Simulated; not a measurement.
# YN: the band gap under zero-point and thermal motion

Wanted: the zero-point renormalisation and temperature dependence of the gap of YN.

Main program and level: unnamed code; DFT PBE, scalar-relativistic, plane waves, PAW; PAW set soft_1.

### 1. Starting point

The structure is cubic, space group Fm-3m (No. 225). Conventional cell: a = 4.877 Å, b = 4.877 Å, c = 4.877 Å, α = 90.00°, β = 90.00°, γ = 90.00°. Nearest to Y lie 6 N at 2.44 Å. N has 6 Y at 2.44 Å nearest. Farther neighbours and most contacts between anions are not listed.

### 2. Run at the given cell

The cell keeps its given size, so that the results do not carry the functional's error in volume. Symmetry or small forces leave the ions in place.

Input file input.yaml:

```yaml
crystal:
  lattice:
    - [0.0, 2.4385, 2.4385]
    - [2.4385, 0.0, 2.4385]
    - [2.4385, 2.4385, 0.0]
  atoms:
    - { symbol: "Y", position: [0.0, 0.0, 0.0] }
    - { symbol: "N", position: [0.5, 0.5, 0.5] }
kpoints:
  mp_grid: { grid: [12, 12, 12] }
hamiltonian:
  xc: pbe
  pseudopotentials: { kind: paw, paw: { folder: soft_1 } }
scf:
  occupations: { method: gaussian, width: 0.01 }
output:
  forces: true
  stress: true
  eigenvalues: true
  populations: true
```

Launch:

```
dft run input.yaml --threads 4 --pin off --max-ram 10240MiB --backend cpu --events-out ev --progress --plain --runs-dir out
```

Numbers of over 12 decimals in the logs are rounded to 6 here.

What it wrote:

```text
Engine: dft, aarch64-unknown-linux-gnu
Pseudopotentials: kind: paw
Pseudopotential: Y, paw, valence charge 11, recommended cutoff 420 eV (normal), soft_1/Y.paw
Pseudopotential: N, paw, valence charge 5, recommended cutoff 420 eV (normal), soft_1/N.paw
Functional definition: PBE
  parameter kappa = 0.804
  parameter beta = 0.066725
  exchange = pbe_x(kappa = kappa, mu = beta*pi^2/3)
  correlation = pbe_c(beta = beta)
Crystal: 2 atoms, lattice volume = 29.000 Å³
Basis set: ecut = 420 eV, 537 PW (Γ), exchange–correlation on 48×48×48 points (8 copies of the dense FFT grid, shifted against one another)
Bands: 12, of which v1, the nominal top of the filled ones, is band 8 counted from 1 (7 counted from 0)
Symmetry: 48 space group operations
Space group: Fm-3m (ITA 225), of the structure as read, at distance tolerance 3.1e-5 Å
k-points: 72 of 1728
Non-local potential: Y, projectors of the file, l = 0: 3, l = 1: 2, l = 2: 2, l = 3: 1
Non-local potential: N, projectors of the file, l = 0: 2, l = 1: 2, l = 2: 1
PAW form: soft (Blöchl's): semilocal exchange-correlation on the pseudo side does not see the compensation charge
PAW one-centre angular grid: Y, 590 points (default); XC on 64 Gauss nodes
PAW one-centre angular grid: N, 110 points (default); XC on 64 Gauss nodes
Initial density: superposition of atomic densities (chi_scale 0.1, normalization cell, long waves kept (reshape's long-wave potential 0.00 eV rms))
Initial wavefunctions: pseudopotential atomic-orbital guess
Functional: x = pbe(κ = 0.804, μ = 0.219515), c = pbe(β = 0.066725)
SCF iter   1: F=—  HF=-4236.236290 eV  |F-HF|=—  |Δ(HF+E_count)|=         —  Δρ=4.90e-2  dr2=9.58e-1  ethr=3.10e-3  ⟨swp⟩=5.7  Hψ=4541  notcnv=0
preconditioner: auto → none  [insulator: Δε(μ)=0.831 eV  Ē_g=17.224 eV  σ=0.010 eV  W_gap=1.00  n_scr=8 (ndim 8)  ℏωp=25.8 eV  f_vac=0.000  D(μ)=0.00/eV (n_scr^D=0)  ε∞_Penn≈3.2]
SCF iter   2: F=—  HF=-4236.096362 eV  |F-HF|=—  |Δ(HF+E_count)|=   1.40e-1  Δρ=1.97e-2  dr2=1.02e-1  ethr=3.10e-3  ⟨swp⟩=2.1  Hψ=1725  notcnv=0
SCF iter   3: F=—  HF=-4236.098134 eV  |F-HF|=—  |Δ(HF+E_count)|=   1.77e-3  Δρ=3.92e-3  dr2=3.64e-3  ethr=6.35e-4  ⟨swp⟩=2.0  Hψ=1121  notcnv=0
SCF iter   4: F=—  HF=-4236.098593 eV  |F-HF|=—  |Δ(HF+E_count)|=   4.59e-4  Δρ=3.89e-4  dr2=3.60e-5  ethr=2.27e-5  ⟨swp⟩=2.6  Hψ=1333  notcnv=0
SCF iter   5: F=—  HF=-4236.098590 eV  |F-HF|=—  |Δ(HF+E_count)|=   3.06e-6  Δρ=9.56e-5  dr2=2.75e-6  ethr=2.25e-7  ⟨swp⟩=2.6  Hψ=1332  notcnv=0
SCF iter   6: F=—  HF=-4236.098589 eV  |F-HF|=—  |Δ(HF+E_count)|=   2.17e-7  Δρ=4.04e-5  dr2=5.82e-7  ethr=1.72e-8  ⟨swp⟩=1.8  Hψ=1046  notcnv=0
SCF iter   7: F=-4236.098589 eV  HF=-4236.098589 eV  |F-HF|=8.07e-9  |Δ(HF+E_count)|=   1.10e-7  Δρ=5.30e-6  dr2=9.45e-9  ethr=6.25e-10  ⟨swp⟩=3.0  Hψ=3009  notcnv=0
SCF 1 converged in 7 iterations: F = -4236.098589 eV  dr2 = 9.45e-9
  greatest PAW one-centre occupation: 0.993 electrons in one spin orbital (limit 2), on the Y atom at site 0 (counted from 0), in its partial waves of l = 0
SCF converged after 7 iterations
Free energy (F): -4236.098589 eV
Harris-Foulkes:  -4236.098589 eV  (|F-HF|=8.07e-9)
Internal energy: -4236.098589 eV  (E = F + TS)
E sigma→0 (E₀):  -4236.098589 eV
Fermi energy:    12.211566 eV
--- Per-component energies (eV) ---
  E_band       = -47.336153
  E_kinetic    = 446.803780
  E_local      = -576.187797  (includes V_loc(G=0)·N_el)
  E_nonlocal   = 60.469393
  E_hartree    = 181.529076
  E_xc         = -240.710788
  E_vxc        = -284.295916  (∫ρ·V_xc dr)
  E_paw        = -2942.832787  (= ΣΔE_a)
  E_vpaw       = -57.185399  (= ΣTr[D̂ρ^β])
  E_aug_tail   = 0.000834  (compensation charges beyond the density's cutoff)
  E_ewald      = -1165.170300
  E_smearing   = -0.000000  (= −TS)
  E_closure    = 0.000000  (closes the sum)
  Σ components = -4236.098589   (vs F -4236.098589, Δ=0.00e0)
--- Forces (eV/Å), atoms counted from 1 ---
  atom   1  Y     -0.00000000     0.00000000    -0.00000000
  atom   2  N      0.00000000    -0.00000000     0.00000000
  max |Σ_I F_I| component: 1.58e-29 eV/Å
--- Stress (GPa, compression-positive) ---
        2.950724       0.000000       0.000000
       -0.000000       2.950724       0.000000
       -0.000000       0.000000       2.950724
  P = ⅓ Tr σ = 2.9507 GPa (29.507 kbar)
--- Band table (eV; the first three rows and the last of 72) ---
  k-point 0: bands = [... 4 lower, -0.7859, 12.1229, 12.1229, 12.1229, 15.2776, 15.2776, 15.2776, 16.3591]
  k-point 1: bands = [... 4 lower, -0.6623, 11.6695, 11.8756, 11.8756, 15.3360, 15.4520, 15.4520, 16.7712]
  k-point 2: bands = [... 4 lower, -0.3320, 10.7094, 11.3254, 11.3254, 15.4787, 15.9252, 15.9252, 17.7224]
  k-point 71: bands = [... 4 lower, 0.1263, 9.9620, 10.5865, 10.5865, 16.1461, 16.1461, 19.4962, 20.1128]
--- Löwdin populations: 2 sites ---
  site symbol       q [e]
     0      Y     10.2087
     1      N      5.7424
  spilling = 0.003062 (of n_electrons = 16.000000)
```

The job ended after 0.48 s (4 threads of Arm Neoverse V2, shared host; peak memory 0.26 GiB).

Numbers from this step:

| Item | Value |
| --- | --- |
| free energy | -4236.0986 eV |
| pressure | 2.951 GPa |
| energy per atom | -2118.0493 eV |
| volume per atom | 14.50 Å³/atom |
| VBM k | 0, 0, 0 |
| CBM k | 0, -0.5, -0.5 |
| gap on the ground-state mesh | 0.1774 eV |
| direct gap on the ground-state mesh | 0.5606 eV |

The run ends at a pressure of 2.95 GPa.

### 3. Curvature at the band edges

Central differences along 13 directions give the curvature at each extremum. Two step lengths are used, which the caption names.

input.yaml, the sections that differ from step 2:

```yaml
scf:
  occupations: { method: gaussian, width: 0.01 }
  n_extra_bands: 8
output:
  eigenvalues: true
  eigenstates:
    kpoints:
      - [0.0, -0.5, -0.5]
      - [0.0, -0.496895205, -0.496895205]
      - [0.003104795, -0.5, -0.496895205]
      - [0.003104795, -0.496895205, -0.5]
      - [0.002195421, -0.497804579, -0.495609157]
      - [-0.002195421, -0.497804579, -0.5]
      - [0.002195421, -0.495609157, -0.497804579]
      - [-0.002195421, -0.5, -0.497804579]
      [... 151 more points cut here ...]
checkpoint:
  read: start.run
  write: ck
  compress: false
  write_wavefunctions: false
  write_every: 100000
# crystal, kpoints, hamiltonian: as in step 2
```

What it wrote:

```text
Warning: checkpoint.read: basis.xc_grid differs: saved 2, current 1 (points along each axis for each point of the dense box; where the key is left out runs that use forces, runs that use the stress, dielectric runs by a finite field, finite-displacement phonons, runs of phonons.displacement_patterns under a GGA or a meta-GGA, phonons by method: dfpt, dielectric runs by the response, runs on support functions, runs on [...]
[...]
Crystal: 2 atoms, lattice volume = 29.000 Å³
Basis set: ecut = 420 eV, 537 PW (Γ)
Bands: 16, of which v1, the nominal top of the filled ones, is band 8 counted from 1 (7 counted from 0)
Symmetry: 48 space group operations
[...]
k-points: 72 of 1728
[...]
iter 1 solved again at ethr=5.54e-8 eV; its pass at ethr=3.10e-3 eV (dr2=8.86e-6 eV) is discarded
[...]
SCF iter   6: F=-4236.098588 eV  HF=-4236.098588 eV  |F-HF|=1.82e-12  |Δ(HF+E_count)|=  9.09e-13  Δρ=5.52e-10  dr2=2.22e-17  ethr=1.00e-12  ⟨swp⟩=1.0  Hψ=2592  notcnv=0
SCF 1 converged in 6 iterations: F = -4236.098588 eV  dr2 = 2.22e-17
[...]
NSCF: frozen V_eff on 159 k-points
SCF converged after 6 iterations
Free energy (F): -4236.098588 eV
[...]
Internal energy: -4236.098588 eV  (E = F + TS)
E sigma→0 (E₀):  -4236.098588 eV
Fermi energy:    12.211539 eV
[...]
--- Band table (eV; the first three rows and the last of 72) ---
  k-point 0: bands = [... 4 lower, -0.7860, 12.1228, 12.1228, 12.1228, 15.2776, 15.2776, 15.2776, 16.3591, ... 4 higher]
  k-point 1: bands = [... 4 lower, -0.6623, 11.6695, 11.8755, 11.8755, 15.3360, 15.4520, 15.4520, 16.7712, ... 4 higher]
  k-point 2: bands = [... 4 lower, -0.3320, 10.7094, 11.3253, 11.3253, 15.4787, 15.9252, 15.9252, 17.7224, ... 4 higher]
  k-point 71: bands = [... 4 lower, 0.1262, 9.9619, 10.5864, 10.5864, 16.1461, 16.1461, 19.4962, 20.1128, ... 4 higher]
```

Run time: 0.92 s. Hardware: 4 threads; peak memory 0.26 GiB; 3.2 s of CPU time.

This step gave:

- gap: 0.1775 eV
- gap on the ground-state mesh: 0.1775 eV
- direct gap on the ground-state mesh: 0.5607 eV
- least direct gap at the extrema: 0.5607 eV

Principal masses from central differences at 0.008 and 0.03 1/Å; none where several bands meet, where no mass tensor could be fitted or where the gap at the point is too small for a parabola. Band extrema:

```
      band  point  k1    k2    k3  valleys in the zone  degeneracy  E - E_VBM (eV)  direct gap there (eV)  m1 (m_e)  m2 (m_e)  m3 (m_e)  DOS mass of one valley (m_e)  conductivity mass (m_e)  non-parabolicity (1/eV)
conduction      X   0  -0.5  -0.5                    3           1          0.1775                 0.5607     0.103     0.103      1.27                         0.238                    0.148                      1.4
   valence      Γ   0     0     0                    1           3               0                  3.155         -         -         -                             -                        -                        -
   valence      X   0  -0.5  -0.5                    3           2         -0.3832                 0.5607         -         -         -                             -                        -                        -
```

Cartesian directions of the cell. Directional masses, by row:

```
      band  point  branch from the edge  offset from the edge (eV)  m along 100 (m_e)  m along 010 (m_e)  m along 001 (m_e)  m along 110 (m_e)  m along 101 (m_e)  m along 011 (m_e)  m along 111 (m_e)
conduction      X                     1                          0               1.29              0.103              0.103               0.19               0.19              0.103              0.148
   valence      Γ                     1                          0               1.02               1.02               1.02               1.02               1.02               1.02              0.486
   valence      Γ                     2                          0               1.02               1.02               1.02              0.386              0.386              0.386              0.486
   valence      Γ                     3                          0              0.166              0.166              0.166              0.226              0.226              0.226              0.257
   valence      X                     1                          0               4.14              0.295              0.295               0.55               0.55              0.579              0.812
   valence      X                     2                          0               4.14              0.127              0.127              0.247              0.247              0.105              0.156
```

The band alignment (eV, zero at the valence-band maximum):

```
              energy (eV)
conduction X         0.18
   valence Γ         0.00
   valence Γ         0.00
   valence Γ         0.00
   valence X        -0.38
   valence X        -0.38
```

The refined gap is 0.177 eV, within a few meV of the value on the ground-state mesh. The valence top is threefold here, which spin–orbit coupling would split.

### 4. Linear response at Γ

The response to fields and displacements at Γ gives ε∞, the Born charges and the optical modes.

input.yaml, the sections that differ from step 3:

```yaml
scf:
  occupations: { method: fixed }
output:
  eigenvalues: true
phonons:
  method: dfpt
  dielectric: true
  rigid_motions: translations
# crystal, kpoints, hamiltonian: as in step 3
# checkpoint: removed
```

What it wrote:

```text
[...]
Crystal: 2 atoms, lattice volume = 29.000 Å³
Basis set: ecut = 420 eV, 537 PW (Γ), exchange–correlation on 48×48×48 points (8 copies of the dense FFT grid, shifted against one another)
Bands: 12, of which v1, the nominal top of the filled ones, is band 8 counted from 1 (7 counted from 0)
Symmetry: 48 space group operations
k-points: 163 of 1728 (irreducible under 8 space group operations, time reversal used)
[...]
SCF iter   1: F=—  HF=-4236.236699 eV  |F-HF|=—  |Δ(HF+E_count)|=         —  Δρ=4.89e-2  dr2=9.55e-1  ethr=3.10e-3  ⟨swp⟩=4.0  Hψ=9351  notcnv=0  defer=230
[...]
SCF iter   8: F=-4236.098589 eV  HF=-4236.098589 eV  |F-HF|=3.64e-12  |Δ(HF+E_count)|=  7.11e-10  Δρ=2.31e-7  dr2=5.95e-12  ethr=1.00e-12  ⟨swp⟩=7.1  Hψ=10729  notcnv=0
SCF 1 converged in 8 iterations: F = -4236.098589 eV  dr2 = 5.95e-12
[...]
DFPT response loops at Γ: preconditioner auto → none (the input reference at scf.mixing.eps_inf says where Resta's filter doesn't serve); β = 0.50; Broyden in place of MSR1
── the response to a field inside a basis, on 14×14×14 k-points: an SCF that follows is theirs, and a resumed run solves both again ──
Bands: 9, of which v1, the nominal top of the filled ones, is band 8 counted from 1 (7 counted from 0)
k-points: 280
[...]
Eigensolver: Dense (280 Hₖ)
SCF iter   1: F=—  HF=-4236.098259 eV  |F-HF|=—  |Δ(HF+E_count)|=         —  Δρ=1.38e-4  dr2=1.82e-6  ethr=1.00e-1
[...]
SCF iter   4: F=-4236.098261 eV  HF=-4236.098261 eV  |F-HF|=1.81e-9  |Δ(HF+E_count)|=   9.95e-8  Δρ=4.30e-6  dr2=1.74e-9  ethr=2.94e-9
SCF 1 converged in 4 iterations: F = -4236.098261 eV  dr2 = 1.74e-9
[...]
WARN: field response: ε∞ stands inside a basis, on 14×14×14 points; the force constants stand on the 12×12×12 k-mesh, whose period is 9.76 times the interband length at k = (0.0000, -0.5000, -0.5000), direct gap 0.561 eV, under 14: take them and everything formed from them as unconverged, and compare with a denser kpoints.mp_grid
SCF converged after 8 iterations
Free energy (F): -4236.098589 eV
[...]
Internal energy: -4236.098589 eV  (E = F + TS)
E sigma→0 (E₀):  -4236.098589 eV
Fermi energy:    12.122782 eV
[...]
--- Band table (eV; the first three rows and the last of 163) ---
  k-point 0: bands = [... 4 lower, -0.7860, 12.1228, 12.1228, 12.1228, 15.2776, 15.2776, 15.2776, 16.3591]
  k-point 1: bands = [... 4 lower, -0.6623, 11.6695, 11.8755, 11.8755, 15.3360, 15.4520, 15.4520, 16.7711]
  k-point 2: bands = [... 4 lower, -0.3320, 10.7094, 11.3253, 11.3253, 15.4787, 15.9252, 15.9252, 17.7224]
  k-point 162: bands = [... 4 lower, 0.1262, 9.9619, 10.5864, 10.5864, 16.1461, 16.1461, 19.4962, 20.1128]
--- Phonons (Γ-DFPT): 2 representative perturbations + reference, on 163 of 1728 k-points (Σ response iterations 6) ---
  k mesh reduced under 8 symmetry operations, with k and −k counted as one. Each operation leaves every solved perturbation unchanged. A smaller set is not considered because the run solves the response to a homogeneous field
  ASR residual: 1.427e-4 → 0.000e0 eV/Å²; symmetrization residual: 1.866e-7 eV/Å²
  ASR residual per site (eV/Å²): 7.35e-5 1.43e-4
  Γ frequencies (cm⁻¹): 0.00 0.00 0.00 178.45 178.45 178.45
  ε∞ (high-frequency dielectric tensor):
       13.289186     0.000000     0.000000
        0.000000    13.289186     0.000000
        0.000000     0.000000    13.289186
  ε⁰ (static dielectric tensor: ions relaxed, cell fixed):
      107.159913    -0.000000    -0.000000
       -0.000000   107.159913    -0.000000
       -0.000000    -0.000000   107.159913
  ε⁰ − ε∞ (ionic part):
       93.870728    -0.000000    -0.000000
       -0.000000    93.870728    -0.000000
       -0.000000    -0.000000    93.870728
  softest optical mode at Γ: 178.45 cm⁻¹; the repairs (sum rule, projections) moved no ω² at Γ by more than (1.67 cm⁻¹)²
  Born effective charges Z* (e; rows j = field, columns β = displacement):
    site 0:
         4.61722   -0.00000   -0.00000
        -0.00000    4.61722   -0.00000
        -0.00000    0.00000    4.61722
    site 1:
        -4.61722    0.00000    0.00000
         0.00000   -4.61722    0.00000
         0.00000   -0.00000   -4.61722
  Z* charge neutrality: 6.703e-4 e pre-enforcement
  solved inside a basis spanned on kpoints, on 14×14×14 k-points transformed towards the longest dipole: ε∞ is read to err by 4.3e-2, Z* by 1.8e-2 e (field_mesh: kpoints solves on kpoints); Z* is corrected for what the basis lacks
  optical modes at Γ without the LO–TO term, one row a degenerate level:
      ω (cm⁻¹)  modes    IR ((D/Å)²/amu)
        178.45      3           121.9381
  optical modes at Γ + LO–TO along q̂ = [1.0000, 0.0000, 0.0000]:
      ω (cm⁻¹)  modes    IR ((D/Å)²/amu)
        178.45      2            81.2921
        506.75      1            40.6460
  optical modes at Γ + LO–TO along q̂ = [0.0000, 1.0000, 0.0000]:
      ω (cm⁻¹)  modes    IR ((D/Å)²/amu)
        178.45      2            81.2921
        506.75      1            40.6460
  optical modes at Γ + LO–TO along q̂ = [0.0000, 0.0000, 1.0000]:
      ω (cm⁻¹)  modes    IR ((D/Å)²/amu)
        178.45      2            81.2921
        506.75      1            40.6460
```

Elapsed: 13 s, on 4 threads; peak memory 0.54 GiB.

Numbers from this step:

- Γ frequencies: 0, 0, 0, 178.4, 178.4, 178.4 cm⁻¹ (negative: imaginary), no LO-TO term
- point group: m-3m

ε∞:

```
13.29  0.00  0.00
 0.00 13.29  0.00
 0.00  0.00 13.29
```

ε₀ (ions relaxed, fixed cell):

```
107.2   0.0   0.0
  0.0 107.2   0.0
  0.0   0.0 107.2
```

Born charge (rows field, columns displacement) (e), principal values of the symmetric part by kind of site:

```
atom  atoms with these values    low  middle   high   mean
  Y1                        1   4.62    4.62   4.62   4.62
  N2                        1  -4.62   -4.62  -4.62  -4.62
```

In full for N2:

```
-4.62  0.00  0.00
 0.00 -4.62  0.00
 0.00  0.00 -4.62
```

Transverse modes. Infrared lines, with heights relative to the strongest:

```
position (cm⁻¹)  label  IR intensity ((D/A)^2/amu), degenerate modes summed, relative
            178    T1u                                                            100
```

No LO-TO term; unit eigenvectors of the mass-weighted matrix. The modes at Γ (shares of kinetic energy by element, %):

```
mode  frequency (cm⁻¹)  symmetry  Y %  N %
   1               0.0       T1u   86   14
   2               0.0       T1u   86   14
   3               0.0       T1u   86   14
   4             178.4       T1u   14   86
   5             178.4       T1u   14   86
   6             178.4       T1u   14   86
```

Displacements in mode 5 (178.4 cm⁻¹), the largest set to 1:
```
Y1   0.00 -0.08 -0.16
N2   0.00  0.50  1.00
```

The ions raise the dielectric constant from 13.3 to 107, as means over the axes. At Γ itself the modes leave out the LO-TO term; with it the longitudinal polar modes lie above their transverse partners. The program warns that the force constants are not converged on this k-mesh, which bears on the modes and on the static constant.

(Part 1 of 4 ends here.)

[Launcher and loader lines and one remark on files are left out of these logs.]

[Logs are printed without paths, hosts, clocks, repeated set-up lines and the standing remarks that a program may print on its own settings, such as how far it seeks lower states.]

[Hosts, paths, dates, database ids (printed as entryN), source tags and the programs' standing remarks are cut or masked in the printed files.]
